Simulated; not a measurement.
# Si3N4 (P6_3/m): Zn_Si, q = 0, part 2 of 2

One charge state (0) of a substitutional impurity in Si3N4 (P6_3/m), run in a cell of 126 host atoms with 1 Si taken out and 1 Zn put in.

Plane-wave PAW DFT, PBEsol; relaxation and single points of a defect supercell.

So far: The starting structure; Geometry, PBEsol.

## Step 3: Single point on the relaxed structure

Level of this step: plane-wave PAW DFT, PBEsol; single point of a neutral defect supercell on the structure relaxed with PBEsol; PAW set soft_1.

Defect states can disperse in a cell of this size, so the energy is taken again at a 2×2×2 shifted mesh, on the relaxed structure. This run also reports how far each state near the gap is spread.

The sampling is now a 2×2×2 shifted mesh.

Input file q0.point/input.yaml:

```yaml
crystal:
  checkpoint: "../q0.relax_smeared.run"
  host: checkpoint
basis:
  ecutwfc: 420
  xc_grid: 2
hamiltonian:
  xc: pbesol
  pseudopotentials: { kind: paw, paw: { folder: soft_1 }, xc_functional: pbe }
kpoints:
  mp_grid: { grid: [2, 2, 2], shift: [0.5, 0.5, 0.5] }
scf:
  occupations: { method: fermi_dirac, width: 0.01 }
  max_iter: 100
output:
  forces: true
  eigenvalues: true
  charged_corrections:
    epsilon: [4.29, 4.29, 4.37]
    static_epsilon: [8.29, 8.29, 8.25]
    defect_position: [0.352834, 0.473222, 0.583333]
  eigenstates: { localisation: true }
  populations: true
  band_densities: [{ bands: [v1, v1] }, { bands: [c1, c1] }]
  write_density: true
  write_potential: true
  volumetric_format: npy
checkpoint:
  read: "../q0.relax_smeared.run"
  write: "../q0.point.run"
  compress: false
  write_wavefunctions: false
  write_every: 100000
```

Command:

```console
> dft run input.yaml --threads 4 --pin off --max-ram 15073MiB --backend cpu --events-out ev --progress --plain --runs-dir out
```

Numbers of over 12 decimals in the logs are rounded to 6 here.

Log:

```text
[...]
crystal.checkpoint: the structure is that of <dir>, a `relax` run, at its step 6: its result, under pbesol at a charge of 0 e; 126 atoms read, 0 with a starting moment; crystal.structure_sha256 for this input is
[...]
Crystal: 126 atoms, lattice volume = 1318.628 Å³
Basis set: ecut = 420 eV, 25805 PW (Γ), exchange–correlation on 180×180×120 points (8 copies of the dense FFT grid, shifted against one another)
Bands: 418, of which v1, the nominal top of the filled ones, is band 292 counted from 1 (291 counted from 0)
Symmetry: 1 space group operations
[...]
k-points: 4 of 8 (time reversal used)
[...]
Stability of the state it starts from, as read at its close in the unpolarized treatment: not read negative (Ritz values of 1 − χ₀K, real part plus size of imaginary part, from 1.2 to 1.4, by its mixing steps under no symmetry)
[...]
iter 1 solved again at ethr=6.11e-5 eV; its pass at ethr=3.10e-3 eV (dr2=3.57e-1 eV) is discarded
[...]
SCF iter  20: F=-63617.446381 eV  HF=-63617.446381 eV  |F-HF|=5.78e-8  |Δ(HF+E_count)|=   1.18e-8  Δρ=2.22e-6  dr2=6.56e-8  ethr=1.71e-11  ⟨swp⟩=13.8  Hψ=11398  notcnv=0
SCF 1 converged in 20 iterations: F = -63617.446381 eV  dr2 = 6.56e-8
[...]
SCF converged after 20 iterations
Free energy (F): -63617.446381 eV
[...]
Internal energy: -63617.432047 eV  (E = F + TS)
E sigma→0 (E₀):  -63617.439214 eV
Entropy (-TS):   -0.014335 eV (-0.114 meV/atom)
Fermi energy:    8.047452 eV
[...]
--- Forces (eV/Å), atoms counted from 1 ---
  atom   1  Si     0.03133132    -0.05087634    -0.01076902
  atom   2  Si     0.09612893    -0.03277656     0.04348001
  [... 41 atoms left out ...]
  atom  44  Zn     0.00464776     0.00521776    -0.00177714
  [... 4 atoms left out ...]
  atom  49  Si     0.08315141     0.01630736     0.11817463
  [... 2 atoms left out ...]
  atom  52  Si    -0.04833993     0.13567555    -0.00639288
  [... 3 atoms left out ...]
  atom  56  Si    -0.10922374    -0.02657698    -0.03240329
  [... 5 atoms left out ...]
  atom  62  N      0.05149355    -0.07017205     0.03264918
  [... 4 atoms left out ...]
  atom  67  N     -0.06956763    -0.03788936     0.01901285
  [... 3 atoms left out ...]
  atom  71  N     -0.03629836     0.09208586    -0.01644770
  [... 14 atoms left out ...]
  atom  86  Si     0.06756006    -0.02056123    -0.04665751
  [... 26 atoms left out ...]
  atom 113  N     -0.03920062     0.08530079     0.00996082
  [... 13 atoms left out ...]
  max |Σ_I F_I| component: 3.44e-5 eV/Å
--- Band table (eV) ---
[...]
[... further k-points left out ...]
--- Löwdin populations: 126 sites ---
  site symbol       q [e]
     0     Si      2.6422
     1     Si      2.6656
  [... 41 atoms left out ...]
    43     Zn     10.4495
  [... 4 atoms left out ...]
    48     Si      2.6552
  [... 2 atoms left out ...]
    51     Si      2.6560
  [... 3 atoms left out ...]
    55     Si      2.6575
  [... 5 atoms left out ...]
    61      N      5.9713
  [... 4 atoms left out ...]
    66      N      6.0055
  [... 3 atoms left out ...]
    70      N      6.0210
  [... 14 atoms left out ...]
    85     Si      2.6656
  [... 26 atoms left out ...]
   112      N      6.0207
  [... 13 atoms left out ...]
  spilling = 0.014058 (of n_electrons = 584.000000)
--- Band densities, each state counted as filled ---
  window                                       electrons  max residual (eV)  cut levels
  bands: [v1, v1]                               2.000000             5.7e-9           0
  bands: [c1, c1]                               2.000000             4.3e-7           0
```

It took 5.8 min on 4 threads of Arm Neoverse V1, shared host; peak memory 9 GiB; 21 min of CPU time.

The column dr2 measures how far the density is from self-consistency, as an energy; F and HF (Harris–Foulkes) agree once it is small.

Under PBEsol at a 2×2×2 shifted mesh the largest force component on this structure is 0.14 eV/Å, so it isn't at rest in these settings.

States next to the filling edge at the first k-point, on the run's own zero (eigenstates.tsv). The participation number counts the atoms that a state is spread over, of 126; bands count from 0.

```
spin  band  energy (eV)  occupation  participation  largest share on  share
both   287        7.691        2.00           39.5              N106   0.07
both   288        7.766        2.00           45.1               N24   0.05
both   289        7.814        2.00           38.5               N71   0.08
both   290        7.931        2.00           14.2               N62   0.15
both   291        7.987        2.00           16.5               N62   0.18
both   292        8.048        0.95           15.7               N62   0.18
both   293       12.647        0.00           92.3              Si57   0.02
both   294       12.733        0.00          109.0              Si53   0.02
both   295       12.758        0.00           90.6             Si100   0.03
both   296       12.916        0.00           82.8              Si93   0.02
both   297       12.961        0.00           90.0              Si92   0.02
```

Löwdin populations of the atoms near the centre, and their excess over far atoms of the same element, which can also hold differences between inequivalent host sites (the log counts sites from 0):

```
atom  distance from the centre (Å)  electrons  excess
Zn44                          0.03     10.449       -
 N67                          1.90      6.006   0.104
 N62                          1.90      5.971   0.070
 N71                          1.91      6.021   0.120
N113                          1.91      6.021   0.119
 Si2                          2.91      2.666   0.023
Si86                          2.91      2.666   0.023
Si56                          3.04      2.657   0.015
```

Electrostatic potential energy in the ab plane at fractional z = 0.583, through the centre, with atoms of Si and Zn and N within 0.45 Å of it. With pseudopotentials it is smooth inside the atoms' cores, unlike the true potential.

Ten even steps from '0' (-41 eV) to '9' (13 eV), each cell a mean:
```
9999999999999999999887621363463589999
9999999999999999987433677863346899999
8767899999999999863552689987889999999
3324899997678999732336899999999976686
5536899730179999865544799999998500352
3468998401599999996101799999987213652
4578766668999999996236999999999889876
0154332689999999998889999999999999862
2543644799999999999999999999999987741
8742358999999999999999999999997533577
9887899999999867899999999999873463589
9999999878973102799997678999852335899
9999985115720004899951059999876544699
9999961037721258999610489999998300599
9999987899877789866667999999997225899
9999999999851156332489999999999888999
9999999888610353553689999999999999999
9999986434656763347899999999999999999
9999843634899887789999999877889999999
9998623447999999999876785322689998668
9998755556999999987301543643799961038
9999984004999999985114632347999721379
9999972137999999998789875458875667999
9999987789999999999999851036433379999
```
Columns run along a (13.2 Å; values clipped at the 3rd and 97th percentile), rows up along b (13.2 Å). Atoms in or near the plane, at fractional coordinates: Si at (0.02, 0.81), Zn at (0.35, 0.47), Si at (0.69, 0.14), Si at (0.19, 0.21), Si at (0.53, 0.88), Si at (0.86, 0.55), Si at (0.12, 0.65), Si at (0.46, 0.31), Si at (0.79, 0.98), N at (0.00, 0.67), N at (0.33, 0.32), N at (0.67, 0.00), N at (0.20, 0.45), N at (0.55, 0.12) and more.

Valence density in the ab plane at fractional z = 0.583, through the centre, with atoms of Si and Zn and N within 0.45 Å of it. It is the smooth field of the valence electrons, not physical close to the nuclei.

Ten steps, logarithmic in the rise over the least value, from '0' (0 e/Å³) to '9' (27 e/Å³), each cell a mean:
```
0000011000000000000012345432101100000
0000000000000000001112332211111000000
0111100000111000111011110001110001111
1111100023321100111122210000000133322
0011001345531000012344310000012455432
2221012455410000013555310000013454321
4432123332100000023543100000012221113
5532112210000000012221000000000000135
5421011100000000000000000000000001345
2111111000000000000000000000001112333
0011100000000121100000111000011101111
0000011232224763100013332100111122210
0000124554248973100245542000011344321
0000135543246531002355421000012455420
0000123321123322112333100000013453200
0000011001245542111210000000012221000
0000000012455532101100000000000000000
0000001112343221111000000000000000000
1000111012211001110001110011100000111
1000111122100000001233321111100012332
1000112343210000013455421011100135542
0000124554200000124554321221101355431
0000135542100000112321123432112333200
0000123211000000000001245543211211000
```
Columns run along a (13.2 Å), rows up along b (13.2 Å). Atoms in or near the plane, at fractional coordinates: Si at (0.02, 0.81), Zn at (0.35, 0.47), Si at (0.69, 0.14), Si at (0.19, 0.21), Si at (0.53, 0.88), Si at (0.86, 0.55), Si at (0.12, 0.65), Si at (0.46, 0.31), Si at (0.79, 0.98), N at (0.00, 0.67), N at (0.33, 0.32), N at (0.67, 0.00), N at (0.20, 0.45), N at (0.55, 0.12) and more.

From the caveats of place-levels on the PBEsol run of this state at a 2×2×2 shifted mesh, each cut to its opening words:

- charge 0: its displacements don't fall off away from the defect: farther atoms stand 0.016 Å off the host's places

## Step 4: What came out

- charge: 0
- total moment: none, the run has no spin polarisation
- energy over the lowest state of this charge, uncorrected: 0.08 eV
- energy gained in the first finished relaxation of this state as set up: 6.54 eV, from the randomly displaced start
- largest displacement from the ideal sites: 0.17 Å
- neighbours of Zn44: N 1.89, N 1.90, N 1.91, N 1.92, Si 2.91, Si 2.91 Å
- move of Zn44 off its site: 0.03 Å
- states at the filling edge: filled in part

In words: At charge 0 the cell relaxes by 6.54 eV from its start (a figure that depends in part on that start) in its first finished relaxation; after the last one (PBEsol) atoms stand up to 0.17 Å from the ideal sites. place-levels (PBEsol) holds charge 0 at 2 μB (lowest) and 0 μB (0.08 eV over the lowest), and puts (+1/0) at -0.04 eV (with band filling) and (0/−1) at 0.21 eV above the valence top, with a gap of 4.19 eV. Another run of this charge, with another spin or start, lies 0.08 eV lower under PBEsol at a 2×2×2 shifted mesh, a margin that sampling or further relaxation can turn. The energy fell by 6.541 eV from the randomly displaced start; against the sites as typed, N71 ends farthest off, by 0.17 Å, once the mean shift is taken out. Under PBEsol at a 2×2×2 shifted mesh, some levels at the filling edge are filled in part, under a smearing of 0.01 eV. Fixed occupations did not converge here, and a width of 0.01 eV did. Limits: the images are only 8.7 Å apart; PBEsol makes the gap too small and tends to spread out bound carriers; force components of up to 0.14 eV/Å remain in a run at the final settings.

[Logs are printed without paths, hosts, clocks, repeated set-up lines and the standing remarks that a program may print on its own settings, such as how far it seeks lower states.]

[Hosts, paths, dates, database ids (printed as entryN), source tags and the programs' standing remarks are cut or masked in the printed files.]

[A defect's name tells the site on which it was built; relaxed atoms can leave that site.]

[For some hosts the program warned that the k-mesh of the response run may be too coarse for force constants and the static dielectric constant; such warnings are not shown here.]
